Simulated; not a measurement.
# TiS2 (P-3m1): in-plane stress against strain, fitted and tested on a withheld row

The database entry behind the starting cell is an old determination (1949), so it need not match the best structure at ambient conditions.

System: TiS2 (P-3m1), 2 S and 1 Ti in the cell. From the study “TiS2 (P-3m1): modes against biaxial strain in the (0001) plane, that of a and b”.

Method: DFT PBE+D3(BJ), scalar-relativistic, plane waves, PAW; PAW set soft_1. Settings shared by all rows: cutoff 420 eV, 15×15×8 k-mesh. Only the zone centre was solved, so an instability at another wavevector cannot show here.

Stress is positive in compression; energies are extrapolated to zero smearing, and E0 is that at rest; the edges not held and the atoms are relaxed in each cell; all runs use 15×15×8 k points and Methfessel-Paxton smearing of 0.2 eV.

The table, with one value held back:

| strain (%) | in-plane stress (GPa) |
| --- | --- |
| -4 | 7.62 |
| -3 | 5.57 |
| -2 | 3.62 |
| -1 | 1.76 |
| 0 | 0.00 |
| 1 | ? |
| 2 | -3.23 |
| 3 | -4.71 |
| 4 | -6.10 |

Q: Fit the rows given and predict the in-plane stress at strain = 1 %.

**Law.** Hooke's law makes the stress proportional to the strain at first, and higher-order elasticity bends the line, so a cubic is fitted; stress is positive in compression. In symbols, σ = c0 + c1 x + c2 x² + c3 x³, x in %, with in-plane stress in GPa.

**Fit.** Least squares on 8 rows gives c0 = 0.0028726, c1 = -1.7113, c2 = 0.047382 and c3 = -2.3479e-4.

```
strain (%)  computed     fit  computed − fit
        -4      7.62   7.621          -0.001
        -3      5.57   5.570           0.000
        -2      3.62   3.617           0.003
        -1      1.76   1.762          -0.002
         0      0.00   0.003          -0.003
         2     -3.23  -3.232           0.002
         3     -4.71  -4.711           0.001
         4     -6.10  -6.099          -0.001
```

The slope at zero strain gives a biaxial modulus of −100 c1 = 171 GPa in the (0001) plane, that of a and b.

**Prediction.** At strain = 1 % the law predicts -1.661 GPa. The computed value is -1.66 GPa, within one unit of its last digit of the prediction. The row lies between fitted rows, so this is an interpolation. The miss is of the size of the rounding of the printed values.

Measured cost of this study's runs, whether or not they are used above (PBE+D3(BJ), TiS2, 3 atoms, k-mesh 15×15×8, cutoff 420 eV), all on 4 threads of Intel Xeon at 2.50GHz (Skylake/Cascade Lake), shared host:

| run | runs | wall time |
| --- | --- | --- |
| cell relaxation | 10 | 24 to 56 s each |
| DFPT phonons | 9 | 93 s to 2.3 min each |

[Logs are printed without paths, hosts, clocks, repeated set-up lines and the standing remarks that a program may print on its own settings, such as how far it seeks lower states.]

[Hosts, paths, dates, database ids (printed as entryN), source tags and the programs' standing remarks are cut or masked in the printed files.]
